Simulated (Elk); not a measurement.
# Cost against accuracy in the optics of MgI2, part 2 of 2

How far do the settings move the optical read-outs of MgI2? The cell comes from an older database entry, whose edges can differ from later determinations, mostly by under a per cent.

Elk 11.2.3 (patched build); DFT, LDA, all-electron APW+lo, Dirac cores, scalar-relativistic bands, independent-particle optical response without local fields.

So far. Step 9 (Functional TB-mBJ): ε∞ goes from 5.12 to 4.11, at 4.8 times the base run's time with the bands' step included (this step alone took 1.6 s, against 1.3 s). Step 10 (RPA with local fields, TB-mBJ): Against “functional TB-mBJ”: ε∞ goes from 4.11 to 3.31, at 8.1 times that run's time with the bands' step included (this step alone took 8.7 min, against 1.6 s).

The database entry behind the starting cell has ideal inner coordinates that were not refined, so it need not match the best structure at ambient conditions.

### Step 11. Bootstrap kernel, TB-mBJ

A long-range kernel whose strength is iterated with ε.

This step: DFT, mBJ, all-electron APW+lo, Dirac cores, scalar-relativistic bands, linear-response TDDFT with the bootstrap kernel, optical limit (Elk 11.2.3 (patched build)).

elk.in

```
tasks
  320

fxctype
  210

gmaxrf
  2.0

optcomp
  1 1
  3 3

xctype
  100 208 12

metagga
  .true.

nempty
  9

lorbcnd
  .true.

rgkmax
  7.0

swidth
  0.0055124

wplot
  400 100 0
  0.0 0.58799

sppath
  './'

avec
  7.823466155986 0.000000000000 0.000000000000
  -3.911733077993 6.775320436732 0.000000000000
  0.000000000000 0.000000000000 13.001315737425

atoms
  2
  'I.in'
  2
  0.666666666667 0.333333333333 0.750000000000   0.000 0.000 0.000
  0.333333333333 0.666666666667 0.250000000000   0.000 0.000 0.000
  'Mg.in'
  1
  0.000000000000 0.000000000000 0.000000000000   0.000 0.000 0.000

ngridk
  9 9 4
```

On the command line:

```
> OMP_NUM_THREADS=4 elk
```

Numbers of over 12 decimals in the logs are rounded to 6 here.

The program printed:

```text
┌─────────────────────────────────┐
│ Elk code version 11.2.3 started │
└─────────────────────────────────┘

Info(readinput): parameters set by metagga option
 lmaxi : 2
 gmaxvr :    16.00000000
 nrmtscf :    3.000000000
 msmgmt : 4
 epspot :    1000000.000
 epsengy :   0.1000000000E-05
 rminall :   0.1000000000E-04

┌────────────────────┐
│ Current task : 320 │
└────────────────────┘
```

It took 8.8 min on 4 threads of Arm Neoverse V2, shared host; peak memory 0.21 GiB.

The run was cut off at its time limit.

### Step 12. Ground state with TB-mBJ and spin-orbit coupling

This step: DFT, mBJ, all-electron APW+lo, Dirac cores, scalar-relativistic bands with second-variational spin-orbit coupling, ground state (Elk 11.2.3 (patched build)).

elk.in, as its differences from that of step 11:

```diff
@@ -1,13 +1,4 @@
 tasks
-  320
-
-fxctype
-  210
-
-gmaxrf
-  2.0
-
-optcomp
-  1 1
-  3 3
+  1
+  120
 
@@ -28,8 +19,16 @@
 
+spinorb
+  .true.
+
+cmagz
+  .true.
+
 swidth
-  0.0055124
+  0.0018375
 
-wplot
-  400 100 0
-  0.0 0.58799
+maxscl
+  100
+
+epsengy
+  1e-05
```

On the command line:

```
> OMP_NUM_THREADS=4 elk
```

The program printed:

```text
al energy (target)   :   0.3274107421E-03 (  0.1000000000E-04)

[... 11 loops left out ...]

┌──────────────────┐
│ Loop number : 14 │
└──────────────────┘

Energies :
 Fermi                       :     0.131056
 sum of occupied eigenvalues :     -8800.7862382236
 electron kinetic            :      15303.736659821
 core electron kinetic       :      14862.733715596
 Coulomb                     :     -29362.123830373
 Coulomb potential           :     -23589.568765717
 nuclear-nuclear             :     -1239.9195021932
[...]
error                       :   0.4991542923E-03

Moments :
 interstitial                :   0.2020863253E-22
 muffin-tins
  species : 1 (I)
   atom 1                    :  -0.3048033115E-20
   atom 2                    :  -0.3048033115E-20
  species : 2 (Mg)
   atom 1                    :  -0.1757601347E-25
 total in muffin-tins        :  -0.6096083805E-20
 total moment                :  -0.6075875173E-20

Tran-Blaha '09 constant c :    1.231177627

┌──────────────────────────────┐
│ Self-consistent loop stopped │
└──────────────────────────────┘

Warning : core states of species 1 leak from the muffin-tin :   0.1934173707E-03

Wrote STATE.OUT
[key lines of the parts left out:]
total energy                :     -14058.387168204
```

Wall time 4.3 min (4 threads); peak memory 0.85 GiB.

Read-outs, printed or worked out from the files:

```
Fermi energy           : 3.566 eV
DOS at the Fermi level : 2.02e-9 states/eV/cell
gap on the k-mesh      : 4.168 eV
direct gap on the mesh : 4.598 eV
total moment           : -6.08e-21 μB
```

With TB-mBJ and spin-orbit coupling the gap on the mesh is 4.17 eV, against 3.32 eV in the first ground state.

### Step 13. Spin-orbit coupling, TB-mBJ

Spin-orbit coupling splits p, d and f bands, most on heavy atoms, and doubles the states to solve for.

This step: DFT, mBJ, all-electron APW+lo, Dirac cores, scalar-relativistic bands with second-variational spin-orbit coupling, independent-particle optical response without local fields (Elk 11.2.3 (patched build)).

elk.in, as its differences from that of step 12:

```diff
@@ -1,4 +1,7 @@
 tasks
-  1
-  120
+  121
+
+optcomp
+  1 1
+  3 3
 
@@ -26,9 +29,7 @@
 swidth
-  0.0018375
+  0.0055124
 
-maxscl
-  100
-
-epsengy
-  1e-05
+wplot
+  400 100 0
+  0.0 0.58799
```

On the command line:

```
> OMP_NUM_THREADS=4 elk
```

The program printed:

```text
┌─────────────────────────────────┐
│ Elk code version 11.2.3 started │
└─────────────────────────────────┘

Info(readinput): parameters set by metagga option
 lmaxi : 2
 gmaxvr :    16.00000000
 nrmtscf :    3.000000000
 msmgmt : 4
 epspot :    1000000.000
 epsengy :   0.1000000000E-05
 rminall :   0.1000000000E-04

┌────────────────────┐
│ Current task : 121 │
└────────────────────┘

Warning(chksvso): spin-orbit splittings by the second variation are low [figures from our tests cut]: local-orbitals by j (lorbdm 7 and 8, zora) mend levels alone

Warning(init1): few empty states an atom for a second variation :    9.000000000
 they are its basis, with spin, DFT+U, afieldc (12 by default), in Hartree-Fock and RDMFT; 30 and more for pressures

Info(dielectric):
 dielectric tensor written to EPSILON_ij.OUT
 optical conductivity written to SIGMA_ij.OUT
 for components
  i = 1, j = 1
  i = 3, j = 3

┌──────────────────┐
│ Elk code stopped │
└──────────────────┘
```

Run time: 4.9 s. Hardware: 4 threads; peak memory 0.09 GiB; 19 s of CPU time.

Read-outs, printed or worked out from the files:

| Item | Value |
| --- | --- |
| electronic dielectric constant ε∞, mean over x, y and z (by symmetry where fewer were run) | 4.131 |

TB-mBJ gaps from this build of Elk lie 0.1 to 0.25 eV off published all-electron values in test cases.

The Im ε, E ∥ x has structure finer than the step of the table below, so its rows give means over 0.5 eV, whole bins alone (the curve runs from 0 to 16.0 eV). Peaks (eV: height): functional TB-mBJ 7.32: 9.58; spin-orbit coupling, TB-mBJ 6.40: 7.99, 7.28: 8.99.

The runs together, line E ∥ x. Im ε, E ∥ x against photon energy; means over each step:

```tsv
photon energy (eV)	functional TB-mBJ	spin-orbit coupling, TB-mBJ
0.5	0.00865	0.00893
1.0	0.0179	0.0185
1.5	0.0283	0.0294
2.0	0.0410	0.0427
2.5	0.0574	0.0601
3.0	0.0802	0.0848
3.5	0.115	0.124
4.0	0.175	0.199
4.5	0.320	0.447
5.0	0.891	1.25
5.5	3.14	3.73
6.0	6.37	6.18
6.5	7.48	7.22
7.0	7.85	8.17
7.5	8.97	8.66
8.0	8.28	7.84
8.5	6.60	6.31
9.0	4.52	4.40
9.5	3.23	3.40
10.0	2.80	2.87
10.5	2.47	2.47
11.0	2.02	1.99
11.5	1.64	1.68
12.0	1.29	1.31
12.5	1.08	1.11
13.0	1.02	1.01
13.5	0.919	0.894
14.0	0.677	0.707
14.5	0.641	0.638
15.0	0.575	0.585
15.5	0.549	0.546
```

Against “functional TB-mBJ”: ε∞ goes from 4.11 to 4.13, at 3.6 times that run's time with the bands' step included (this step alone took 4.9 s, against 1.6 s).

### Step 14. Runs side by side

Missteps, static runs and runs along another axis are left out of this table.

Times include the step that made the bands; memory is that of the last step alone.

Times are for 4 threads of Arm Neoverse V2, shared host. The runs compared:

```tsv
no.	run	electronic dielectric constant ε∞, mean over x, y and z (by symmetry where fewer were run)	time	memory (GiB)
1	independent particles	5.123	15 s	0.03
2	RPA with local fields	4.193	6 min	0.11
3	bootstrap kernel	4.680	6.1 min	0.12
4	functional PBE	4.923	19 s	0.05
5	functional TB-mBJ	4.106	73 s	0.08
6	RPA with local fields, TB-mBJ	3.310	9.9 min	0.21
7	spin-orbit coupling, TB-mBJ	4.131	4.4 min	0.09
```

### Step 15. Summary of results

| Item | Value |
| --- | --- |
| electronic dielectric constant ε∞, mean over x, y and z (by symmetry where fewer were run) (independent particles) | 5.12 |

What this shows: ε∞ moves most in “RPA with local fields, TB-mBJ” (-35 %), “functional TB-mBJ” (-20 %) and “RPA with local fields” (-18 %). It changes by under 1 % in “spin-orbit coupling, TB-mBJ, against functional TB-mBJ”. On the mesh the gap is 3.32 eV and the least direct gap 3.37 eV. With PBE the gap on the mesh is 3.48 eV, against 3.32 eV in the first ground state. With TB-mBJ the gap on the mesh is 4.50 eV, against 3.32 eV in the first ground state. With TB-mBJ and spin-orbit coupling the gap on the mesh is 4.17 eV, against 3.32 eV in the first ground state. Across the runs of step 14 the electronic dielectric constant ε∞, mean over x, y and z (by symmetry where fewer were run) runs from 3.31 (RPA with local fields, TB-mBJ) to 5.12 (independent particles), while the wall time spans a factor of 39. In the base spectrum excitons and phonon-assisted transitions are missing, and so are local fields; LDA gaps are as a rule too small, which pulls the onset down and ε∞ up. Long-range and bootstrap kernels model the attraction of electron and hole only roughly. Spin-orbit coupling is left out of the base run although heavy atoms are present. In the base run the sum runs over mesh points 0.23 Å⁻¹ apart with no interpolation, so peaks are partly noise of the mesh and static values carry its error. Besides steps told in other documents, this task had 1 step that ran out of time; those not told in a step above aren't shown.

[Machine, clock and banner lines and Python warnings are left out of the logs.]

[Logs are printed without paths, hosts, clocks, repeated set-up lines and the standing remarks that a program may print on its own settings, such as how far it seeks lower states.]

[Hosts, paths, dates, database ids (printed as entryN), source tags and the programs' standing remarks are cut or masked in the printed files.]
